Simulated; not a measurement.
# Calculated records

## How LiCl (Fm-3m) expands on warming

The structure is cubic, space group Fm-3m (No. 225). The conventional cell has a = 4.964 Å, b = 4.964 Å, c = 4.964 Å, α = 90.00°, β = 90.00°, γ = 90.00°. Nearest to Li lie 6 Cl at 2.48 Å. Nearest to Cl lie 6 Li at 2.48 Å. Farther neighbours and most contacts between anions are not listed.

```xyz
2
Lattice="0.0000 2.4821 2.4821 2.4821 0.0000 2.4821 2.4821 2.4821 0.0000" Properties=species:S:1:pos:R:3 pbc="T T T"
Li    0.0000    0.0000    0.0000
Cl    2.4821    2.4821    2.4821
```

```yaml
method: DFT LDA, scalar-relativistic, plane waves, PAW
program: unnamed code
settings_of_one_run: cutoff 487.2 eV, 12×12×12 k-mesh, fixed occupations, highest temperature 800 K, menu sort converge, 6×6×6 q-mesh
cost: 8 runs, 67 min in all on 4 threads of Arm Neoverse V2, shared host (the runs of this entry)
notes: The database entry behind the starting cell differs from later determinations by our own check (0.1 to 0.3 % short, probably kX units). The program’s warnings: thermal expansion settings. Between 298.15 and 600 K the bulk modulus falls by 70 % and the Grüneisen parameter grows; in this range the quasi-harmonic approximation, which lacks anharmonicity at fixed volume, tends to overshoot.
settings_of_these_figures: LDA, 487.2 eV, k 12×12×12, q 6×6×6
volume_expansion_coefficient_at_298_k: 151.2 1e-6/K
c_p_at_298_k: 25.11 J/mol-atom/K
entropy_at_298_k: 29.47 J/mol-atom/K
isothermal_bulk_modulus_at_298_k: 31.84 GPa
grueneisen_parameter_at_298_k: 2.014
volume_at_298_k: 16.00 Å³/atom
principal_linear_expansion_coefficients_at_298_k: 50.39, 50.39, 50.39 1e-6/K
```

Near room temperature LiCl expands by 151 × 10⁻⁶/K in volume by LDA, with C_P = 25.1 J/(mol K) per mole of atoms and B_T = 31.8 GPa. At some temperatures (first at 600 K) the program's own estimate of the fit error is large against the linear coefficients, so those rows are unreliable.

[Logs are printed without paths, hosts, clocks, repeated set-up lines and the standing remarks that a program may print on its own settings, such as how far it seeks lower states.]

[Hosts, paths, dates, database ids (printed as entryN), source tags and the programs' standing remarks are cut or masked in the printed files.]

[A step with changed settings may run another functional than the one named; its input shows which.]
